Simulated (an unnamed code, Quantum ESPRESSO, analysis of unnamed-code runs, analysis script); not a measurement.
Records of electronic-structure calculations.

## AlP (F-43m):O_P-Y_Al, transition levels from a 54-atom cell (Quantum ESPRESSO)

The cell holds 54 atoms: 26 Al, 26 P, 1 O and 1 Y. Cell: a = 11.598 Å, b = 11.598 Å, c = 11.598 Å, α = 60.0°, β = 60.0°, γ = 60.0°. It derives from AlP (space group F-43m). Nearest the centre at fractional (0.375, 0.375, 0.542): Y29 at 0.60 Å, O28 at 1.63 Å, Al45 at 2.88 Å, Al27 at 2.91 Å, P24 at 3.01 Å, P30 at 3.06 Å, P12 at 3.07 Å, Al33 at 3.08 Å.

- method: Quantum ESPRESSO plane-wave DFT, PBEsol, GBRV 1.5 PBEsol potentials; relaxation of all atoms of a defect supercell (and 4 further levels or steps)
- program: Quantum ESPRESSO 7.5 and analysis script
- settings of one run: k points one point (1/4, 1/4, 1/4), cutoff 544.228 eV, 117 bands, valence O: 6.0, Al: 3.0, P: 5.0, Y: 11.0 e, potential kinds O: us, Al: us, P: us, Y: us, pp set GBRV 1.5 PBEsol, ecut scale 0.9, cell from relaxed with Quantum ESPRESSO at this level in an earlier run
- cost: 8 runs, 88 min in all on 4 MPI ranks of Arm Neoverse N1, shared host (the runs of this entry)
- notes: The program’s warnings: SCF correction compared to forces is large, negative rho and the system is metallic, specify occupations. Of the steps between neighbouring charges, (+2/+1) (-0.53 eV) and (0/−1) (1.48 eV) lie outside the gap. Where such a step puts a carrier into a host band, it costs more at these k-points than at the band edge (no band-filling term is applied), and its value means little; where the carrier stays bound, the too small gap or a large relaxation puts the step outside. Limits: PBEsol makes the gap too small and tends to spread out bound carriers; force components of up to 0.19 eV/Å remain in a run at the final settings.
- gap of the host: 1.45 eV
- formation energy at charge plus 1, Fermi level at the valence top, the exchanged atoms from their elements: -3.83 eV
- formation energy at charge 0, Fermi level at the valence top, the exchanged atoms from their elements: -2.71 eV

With Quantum ESPRESSO, O_P-Y_Al has (+1/0) at 1.12 and (0/−1) at 1.48 (just past the conduction bottom) eV from the valence top, in doubt (see the remarks), in a gap of 1.45 eV (charges −1 to +2 were run). The largest correction, 0.758 eV at charge +2, is 0.745 eV from the point charge and 0.013 eV from the shift.

[Hosts, paths, dates, database ids (printed as entryN), source tags and the programs' standing remarks are cut or masked in the printed files.]
